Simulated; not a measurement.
## TiO2 (Anatase): deformation potentials from strained cells

What does a small strain do to the gap and valleys of TiO2 (Anatase)? The cell was relaxed beforehand at this level; its volume lies 0.3 % under that of the starting entry.

Main program and level: unnamed code; DFT PBEsol, scalar-relativistic, plane waves, PAW; PAW set soft_1.

### 1. The structure

Symmetry: I4_1/amd, No. 141, tetragonal system. The conventional cell has a = 3.770 Å, b = 3.770 Å, c = 9.555 Å, α = 90.00°, β = 90.00°, γ = 90.00°. Nearest to Ti lie 6 O at 1.93 to 1.98 Å. Nearest to O lie 3 Ti at 1.93 to 1.98 Å. Farther neighbours and most contacts between anions are not listed.

### 2. Tighter thresholds

The runs that follow take small differences, which need a base closer to rest than an ordinary relaxation gives.

Contents of input.yaml:

```yaml
crystal:
  lattice:
    - [-1.8849165651, 1.8849165651, 4.7776328936]
    - [1.8849165651, -1.8849165651, 4.7776328936]
    - [1.8849165651, 1.8849165651, -4.7776328936]
  atoms:
    - { symbol: Ti, position: [0.0, 0.0, 0.0] }
    - { symbol: Ti, position: [0.75, 0.25, 0.5] }
    - { symbol: O, position: [0.2074839608, 0.2074839608, 0.0] }
    - { symbol: O, position: [0.9574839608, 0.4574839608, 0.5] }
    - { symbol: O, position: [0.5425160392, 0.0425160392, 0.5] }
    - { symbol: O, position: [0.7925160392, 0.7925160392, 0.0] }
kpoints:
  mp_grid: { grid: [8, 8, 8] }
hamiltonian:
  xc: pbesol
  pseudopotentials: { kind: paw, paw: { folder: soft_1 }, xc_functional: pbe }
scf:
  occupations: { method: fixed }
output:
  forces: true
  stress: true
  eigenvalues: true
basis:
  ecutwfc: 600.0
relax:
  adjacent_minimum: "off"
  f_tol: 0.001
  max_steps: 60
  cell: { stress_tol: 0.01 }
```

On the command line:

```
> dft run input.yaml --threads 4 --pin off --max-ram 16384MiB --backend cpu --events-out ev --progress --plain --runs-dir out
```

Numbers of over 12 decimals in the logs are rounded to 6 here.

Log:

```text
[...]
- [-1.8849165651, 1.8849165651, 4.7776328936]
    - [1.8849165651, -1.8849165651, 4.7776328936]
    - [1.8849165651, 1.8849165651, -4.7776328936]
  atoms:
    - { symbol: Ti, position: [0.0, 0.0, 0.0] }
    - { symbol: Ti, position: [0.75, 0.250000, 0.5] }
    - { symbol: O, position: [0.2074839608, 0.2074839608, 0.0] }
    - { symbol: O, position: [0.957484, 0.457484, 0.5] }
    - { symbol: O, position: [0.542516, 0.042516, 0.5] }
    - { symbol: O, position: [0.7925160392, 0.7925160392, 0.0] }
[key lines of the parts left out:]
SCF converged after 5 iterations
Free energy (F): -7199.771021 eV
Fermi energy:    7.143871 eV
P = ⅓ Tr σ = -0.0009 GPa (-0.009 kbar)
```

Elapsed: 5.3 s, on 4 threads of Arm Neoverse V2, shared host; peak memory 0.51 GiB; 20 s of CPU time.

Little changed from the start: no atom moved by 0.005 Å and no cell edge by 0.1 %.

Numbers from this step:

| Quantity | Value |
| --- | --- |
| free energy | -7199.7710 eV |
| pressure | -8.66e-4 GPa |
| energy per atom | -1199.9618 eV |
| volume per atom | 11.32 Å³/atom |
| VBM k | 0, 0, 0.375 |
| CBM k | 0, 0, 0 |
| gap on the ground-state mesh | 2.152 eV |
| direct gap on the ground-state mesh | 2.444 eV |

### 3. Curvature at the band edges

Central differences along 13 directions give the curvature at each extremum. Two step lengths are used, which the caption names.

input.yaml, the sections that differ from step 2:

```yaml
scf:
  occupations: { method: gaussian, width: 0.01 }
  n_extra_bands: 12
output:
  eigenvalues: true
  eigenstates:
    kpoints:
      - [0.0, 0.0, 0.0]
      - [-0.00239995, 0.00239995, 0.00239995]
      - [0.00239995, -0.00239995, 0.00239995]
      - [0.006083071, 0.006083071, -0.006083071]
      - [0.0, 0.0, 0.003394042]
      - [-0.003394042, 0.003394042, 0.0]
      - [0.00260436, 0.005998402, -0.00260436]
      - [-0.005998402, -0.00260436, 0.005998402]
      [... 151 more points cut here ...]
checkpoint:
  read: start.run
  write: ck
  compress: false
  write_wavefunctions: false
  write_every: 100000
# crystal, kpoints, hamiltonian, basis: as in step 2
# relax: removed
```

Log:

```text
Warning: checkpoint.read: basis.xc_grid differs: saved 2, current 1 (points along each axis for each point of the dense box; where the key is left out runs that use forces, runs that use the stress, dielectric runs by a finite field, finite-displacement phonons, runs of phonons.displacement_patterns under a GGA or a meta-GGA, phonons by method: dfpt, dielectric runs by the response, runs on support functions, runs on [...]
[...]
--- Band table (eV; the first three rows and the last of 59) ---
  k-point 0: bands = [... 20 lower, 6.4115, 6.4115, 6.7139, 6.7139, 9.2957, 10.0445, 11.2461, 11.2461, ... 8 higher]
  k-point 1: bands = [... 20 lower, 6.0827, 6.0858, 6.4625, 6.8893, 9.9303, 10.1260, 10.6767, 10.9995, ... 8 higher]
  k-point 2: bands = [... 20 lower, 5.3688, 6.1944, 6.5898, 6.9456, 10.1618, 10.3432, 10.7377, 10.9471, ... 8 higher]
  k-point 58: bands = [... 20 lower, 5.9163, 5.9163, 7.0747, 7.0747, 9.6567, 9.6567, 11.0005, 11.0005, ... 8 higher]
[key lines of the parts left out:]
SCF converged after 2 iterations
Free energy (F): -7199.771060 eV
Fermi energy:    8.219836 eV
```

Elapsed: 6.1 s, on 4 threads; peak memory 0.56 GiB; 23 s of CPU time.

This step gave:

```yaml
free_energy: -7199.7711 eV
gap: 2.110 eV
least_direct_gap_at_the_extrema: 2.582 eV
```

Principal masses from central differences at 0.008 and 0.03 1/Å; none where several bands meet, where no mass tensor could be fitted or where the gap at the point is too small for a parabola. Band extrema:

```tsv
band	point	k1	k2	k3	valleys in the zone	degeneracy	E - E_VBM (eV)	direct gap there (eV)	m1 (m_e)	m2 (m_e)	m3 (m_e)	DOS mass of one valley (m_e)	conductivity mass (m_e)	non-parabolicity (1/eV)
conduction	Γ	0	0	0	1	1	2.11	2.582	0.392	0.392	3.86	0.841	0.56	-
valence	Γ-X 0.87	0	0	0.4357	4	1	0	3.235	0.9	1.72	2.27	1.52	1.41	-
valence	M	-0.5	-0.5	-0.5	1	2	-0.1112	2.582	-	-	-	-	-	-
```

The refined gap is 2.110 eV, 42 meV under the value on the ground-state mesh, which misses an extremum.

### 4. Strained cell: uniform, +0.5 %

Uniform scaling of the cell gives the volume potentials and the stiffness against it.

The cell differs from the one that the last finished run ended in (a 5.471 → 5.498 Å, b 5.471 → 5.498 Å, c 5.471 → 5.498 Å).

Contents of input.yaml:

```yaml
crystal:
  lattice:
    - [-1.8943411479, 1.8943411479, 4.8015210581]
    - [1.8943411479, -1.8943411479, 4.8015210581]
    - [1.8943411479, 1.8943411479, -4.8015210581]
  atoms:
    - { symbol: Ti, position: [0.0, 0.0, 0.0] }
    - { symbol: Ti, position: [0.75, 0.25, 0.5] }
    - { symbol: O, position: [0.2074839608, 0.2074839608, 0.0] }
    - { symbol: O, position: [0.9574839608, 0.4574839608, 0.5] }
    - { symbol: O, position: [0.5425160392, 0.0425160392, 0.5] }
    - { symbol: O, position: [0.7925160392, 0.7925160392, 0.0] }
kpoints:
  mp_grid: { grid: [8, 8, 8] }
hamiltonian:
  xc: pbesol
  pseudopotentials: { kind: paw, paw: { folder: soft_1 }, xc_functional: pbe }
scf:
  occupations: { method: gaussian, width: 0.01 }
  n_extra_bands: 8
output:
  forces: true
  stress: true
  eigenvalues: true
  eigenstates:
    kpoints:
      - [0.0, 0.0, 0.0]
      - [-0.435740593, 0.435740593, 0.0]
      - [0.0, 0.0, -0.435740593]
  write_potential: true
  volumetric_format: npy
basis:
  ecutwfc: 600.0
relax:
  adjacent_minimum: "off"
  f_tol: 0.002
  max_steps: 30
```

Log:

```text
[...]
--- Relaxed structure (4 steps of the walk, 4 accepted, 0 SCFs on fresh bases) ---
  F+E_penalty+E_count = -7199.76154730 eV   max|allowed force component| = 1.628e-4 eV/Å
  atoms:
    - { symbol: Ti, position: [0, 0, 0] }
    - { symbol: Ti, position: [0.75, 0.250000, 0.5] }
    - { symbol: O, position: [0.206898, 0.206898, 0] }
    - { symbol: O, position: [0.956898, 0.456898, 0.500000] }
    - { symbol: O, position: [0.543102, 0.043102, 0.500000] }
    - { symbol: O, position: [0.793102, 0.793102, 0] }
[key lines of the parts left out:]
SCF converged after 4 iterations
Free energy (F): -7199.761547 eV
Fermi energy:    8.008028 eV
P = ⅓ Tr σ = -2.9243 GPa (-29.243 kbar)
```

It took 9.4 s on 4 threads; peak memory 0.56 GiB.

Relaxation path:

```tsv
step	energy less that of the first step (eV)	largest force component (eV/Å)
1	0.0000	0.0835
2	-0.0007	0.0456
3	-0.0009	0.0002
4	-0.0009	0.0002
```

Forces are held to the 16 operations that the run works with; a distortion that breaks them can't arise in this run.

The relaxed structure:

```xyz
6
Lattice="-1.8943 1.8943 4.8015 1.8943 -1.8943 4.8015 1.8943 1.8943 -4.8015" Properties=species:S:1:pos:R:3 pbc="T T T"
Ti    0.0000    0.0000    0.0000
Ti    0.0000    1.8943    2.4008
O     0.0000    0.0000    1.9868
O     0.0000    1.8943    4.3876
O     0.0000    1.8943    0.4139
O     0.0000    0.0000    7.6162
```

From the run's Fermi level; bands 1 to 24 are filled. Levels at the listed points:

```tsv
k1	k2	k3	band 22 (eV)	band 23 (eV)	band 24 (eV)	band 25 (eV)	band 26 (eV)	band 27 (eV)
0	0	0	-1.797	-1.473	-1.473	1.068	1.796	2.992
-0.4357	0.4357	0	-2.626	-1.237	-1.03	2.151	2.352	2.608
0	0	-0.4357	-2.626	-1.237	-1.03	2.151	2.352	2.608
```

The pressure is -2.92 GPa.

### 5. Strained cell: uniform, -0.5 %

The opposite sign, so that central differences cancel the even orders.

The cell differs from the one that the last finished run ended in (a 5.498 → 5.444 Å, b 5.498 → 5.444 Å, c 5.498 → 5.444 Å).

Edit input.yaml of step 4 so:

```diff
@@ -2,5 +2,5 @@
   lattice:
-    - [-1.8943411479, 1.8943411479, 4.8015210581]
-    - [1.8943411479, -1.8943411479, 4.8015210581]
-    - [1.8943411479, 1.8943411479, -4.8015210581]
+    - [-1.8754919823, 1.8754919823, 4.7537447291]
+    - [1.8754919823, -1.8754919823, 4.7537447291]
+    - [1.8754919823, 1.8754919823, -4.7537447291]
   atoms:
```

Log:

```text
[...]
Crystal: 6 atoms, lattice volume = 66.885 Å³
Basis set: ecut = 600 eV, 2243 PW (Γ), exchange–correlation on 90×90×90 points (8 copies of the dense FFT grid, shifted against one another)
Bands: 32, of which v1, the nominal top of the filled ones, is band 24 counted from 1 (23 counted from 0)
Symmetry: 16 space group operations
[...]
--- Relaxed structure (4 steps of the walk, 4 accepted, 0 SCFs on fresh bases) ---
  F+E_penalty+E_count = -7199.76121047 eV   max|allowed force component| = 8.468e-4 eV/Å
  atoms:
    - { symbol: Ti, position: [0, 0, 0] }
    - { symbol: Ti, position: [0.750000, 0.25, 0.500000] }
    - { symbol: O, position: [0.208050, 0.208050, 0] }
    - { symbol: O, position: [0.958050, 0.458050, 0.500000] }
    - { symbol: O, position: [0.541950, 0.041950, 0.500000] }
    - { symbol: O, position: [0.791950, 0.791950, 0] }
[key lines of the parts left out:]
SCF converged after 4 iterations
Free energy (F): -7199.761210 eV
Fermi energy:    8.435264 eV
P = ⅓ Tr σ = 3.1473 GPa (31.473 kbar)
```

It took 9.3 s on 4 threads; peak memory 0.55 GiB; 36 s of CPU time.

Step by step:

```tsv
step	energy less that of the first step (eV)	largest force component (eV/Å)
1	0.0000	0.0872
2	-0.0007	0.0475
3	-0.0009	0.0008
4	-0.0009	0.0008
```

The run keeps the 16 symmetry operations that it works with, so distortions that break them were not tested.

Final coordinates:

```cif
data_structure
_symmetry_space_group_name_H-M 'P 1'
_symmetry_Int_Tables_number 1
_cell_length_a 5.4436
_cell_length_b 5.4436
_cell_length_c 5.4436
_cell_angle_alpha 139.694
_cell_angle_beta 139.694
_cell_angle_gamma 58.319
_cell_volume 66.88
loop_
_atom_site_label
_atom_site_type_symbol
_atom_site_fract_x
_atom_site_fract_y
_atom_site_fract_z
_atom_site_occupancy
Ti1 Ti 0.00000 0.00000 0.00000 1
Ti2 Ti 0.75000 0.25000 0.50000 1
O3 O 0.20805 0.20805 0.00000 1
O4 O 0.95805 0.45805 0.50000 1
O5 O 0.54195 0.04195 0.50000 1
O6 O 0.79195 0.79195 0.00000 1
```

From the run's Fermi level; bands 1 to 24 are filled. Levels at the listed points:

```tsv
k1	k2	k3	band 22 (eV)	band 23 (eV)	band 24 (eV)	band 25 (eV)	band 26 (eV)	band 27 (eV)
0	0	0	-1.818	-1.539	-1.539	1.084	1.855	3.063
-0.4357	0.4357	0	-2.737	-1.243	-1.038	2.253	2.465	2.728
0	0	-0.4357	-2.737	-1.243	-1.038	2.253	2.465	2.728
```

The pressure is 3.15 GPa.

First to last step the energy falls by 0.001 eV; the largest move, 0.005 Å, is that of O4 and 3 other atoms alike.

### 6. Strained cell: along x, +0.5 %

A stretch along x gives the potentials and stresses for that axis.

Edit input.yaml of step 5 so:

```diff
@@ -2,5 +2,5 @@
   lattice:
-    - [-1.8754919823, 1.8754919823, 4.7537447291]
-    - [1.8754919823, -1.8754919823, 4.7537447291]
-    - [1.8754919823, 1.8754919823, -4.7537447291]
+    - [-1.8943411479, 1.8849165651, 4.7776328936]
+    - [1.8943411479, -1.8849165651, 4.7776328936]
+    - [1.8943411479, 1.8849165651, -4.7776328936]
   atoms:
```

Log:

```text
[...]
Crystal: 6 atoms, lattice volume = 68.237 Å³
Basis set: ecut = 600 eV, 2291 PW (Γ), exchange–correlation on 90×90×90 points (8 copies of the dense FFT grid, shifted against one another)
Bands: 32, of which v1, the nominal top of the filled ones, is band 24 counted from 1 (23 counted from 0)
Symmetry: 8 space group operations
[...]
F+E_penalty+E_count = -7199.76915457 eV   max|allowed force component| = 7.342e-4 eV/Å
  atoms:
    - { symbol: Ti, position: [-0.000532026, -0.000532026, 0] }
    - { symbol: Ti, position: [0.750532, 0.250532, 0.5] }
    - { symbol: O, position: [0.207521, 0.207521, 0] }
    - { symbol: O, position: [0.957476, 0.457476, 0.500000] }
    - { symbol: O, position: [0.542479, 0.042479, 0.500000] }
    - { symbol: O, position: [0.792524, 0.792524, 0] }
[key lines of the parts left out:]
SCF converged after 4 iterations
Free energy (F): -7199.769155 eV
Fermi energy:    8.144882 eV
P = ⅓ Tr σ = -1.0790 GPa (-10.790 kbar)
```

Elapsed: 15 s, on 4 threads; peak memory 0.63 GiB; 57 s of CPU time.

Relaxation path:

```tsv
step	energy less that of the first step (eV)	largest force component (eV/Å)
1	0.0000	0.1238
2	-0.0004	0.0679
3	-0.0006	0.0008
4	-0.0006	0.0007
```

The run keeps the 8 symmetry operations that it works with, so distortions that break them were not tested.

Final coordinates:

```
Ti O
1.0
    -1.89434    1.88492    4.77763
     1.89434   -1.88492    4.77763
     1.89434    1.88492   -4.77763
Ti O
2 4
Cartesian
  0.0000 0.0000 -0.0051
  0.0000 1.8849 2.3939
  0.0000 0.0000 1.9829
  0.0000 1.8849 4.3713
  0.0000 1.8849 0.4059
  0.0000 0.0000 7.5728
```

From the run's Fermi level; bands 1 to 24 are filled. Levels at the listed points:

```tsv
k1	k2	k3	band 22 (eV)	band 23 (eV)	band 24 (eV)	band 25 (eV)	band 26 (eV)	band 27 (eV)
0	0	0	-1.778	-1.495	-1.493	1.069	1.817	2.963
-0.4357	0.4357	0	-2.663	-1.232	-1.027	2.193	2.393	2.651
0	0	-0.4357	-2.663	-1.232	-1.027	2.193	2.393	2.651
```

From the first step to the last the energy fell by 0.001 eV, and the largest move was 0.005 Å (Ti1 and 1 other atom alike).

### 7. Strained cell: along x, -0.5 %

The opposite sign, so that central differences cancel the even orders.

Edit input.yaml of step 6 so:

```diff
@@ -2,5 +2,5 @@
   lattice:
-    - [-1.8943411479, 1.8849165651, 4.7776328936]
-    - [1.8943411479, -1.8849165651, 4.7776328936]
-    - [1.8943411479, 1.8849165651, -4.7776328936]
+    - [-1.8754919823, 1.8849165651, 4.7776328936]
+    - [1.8754919823, -1.8849165651, 4.7776328936]
+    - [1.8754919823, 1.8849165651, -4.7776328936]
   atoms:
```

Log:

```text
[...]
Crystal: 6 atoms, lattice volume = 67.559 Å³
Basis set: ecut = 600 eV, 2271 PW (Γ), exchange–correlation on 90×90×90 points (8 copies of the dense FFT grid, shifted against one another)
Bands: 32, of which v1, the nominal top of the filled ones, is band 24 counted from 1 (23 counted from 0)
Symmetry: 8 space group operations
[...]
F+E_penalty+E_count = -7199.76911413 eV   max|allowed force component| = 1.852e-3 eV/Å
  atoms:
    - { symbol: Ti, position: [0.000542417, 0.000542417, 0] }
    - { symbol: Ti, position: [0.749458, 0.249458, 0.500000] }
    - { symbol: O, position: [0.207444, 0.207444, 0] }
    - { symbol: O, position: [0.957468, 0.457468, 0.500000] }
    - { symbol: O, position: [0.542556, 0.042556, 0.500000] }
    - { symbol: O, position: [0.792532, 0.792532, 0] }
[key lines of the parts left out:]
SCF converged after 4 iterations
Free energy (F): -7199.769114 eV
Fermi energy:    8.295240 eV
P = ⅓ Tr σ = 1.1297 GPa (11.297 kbar)
```

Elapsed: 15 s, on 4 threads; peak memory 0.63 GiB; 57 s of CPU time.

The steps of the relaxation:

```tsv
step	energy less that of the first step (eV)	largest force component (eV/Å)
1	0.0000	0.1276
2	-0.0004	0.0704
3	-0.0007	0.0019
4	-0.0007	0.0019
```

Forces are held to the 8 operations that the run works with; a distortion that breaks them can't arise in this run.

The relaxed structure:

```cif
data_structure
_symmetry_space_group_name_H-M 'P 1'
_symmetry_Int_Tables_number 1
_cell_length_a 5.4677
_cell_length_b 5.4677
_cell_length_c 5.4677
_cell_angle_alpha 139.879
_cell_angle_beta 139.669
_cell_angle_gamma 58.197
_cell_volume 67.56
loop_
_atom_site_label
_atom_site_type_symbol
_atom_site_fract_x
_atom_site_fract_y
_atom_site_fract_z
_atom_site_occupancy
Ti1 Ti 0.00054 0.00054 0.00000 1
Ti2 Ti 0.74946 0.24946 0.50000 1
O3 O 0.20744 0.20744 0.00000 1
O4 O 0.95747 0.45747 0.50000 1
O5 O 0.54256 0.04256 0.50000 1
O6 O 0.79253 0.79253 0.00000 1
```

From the run's Fermi level; bands 1 to 24 are filled. Levels at the listed points:

```tsv
k1	k2	k3	band 22 (eV)	band 23 (eV)	band 24 (eV)	band 25 (eV)	band 26 (eV)	band 27 (eV)
0	0	0	-1.803	-1.519	-1.517	1.083	1.833	3.012
-0.4357	0.4357	0	-2.698	-1.249	-1.041	2.211	2.422	2.685
0	0	-0.4357	-2.698	-1.249	-1.041	2.211	2.422	2.685
```

[end of part 1 of 2]

[Launcher and loader lines and one remark on files are left out of these logs.]

[Logs are printed without paths, hosts, clocks, repeated set-up lines and the standing remarks that a program may print on its own settings, such as how far it seeks lower states.]

[Hosts, paths, dates, database ids (printed as entryN), source tags and the programs' standing remarks are cut or masked in the printed files.]
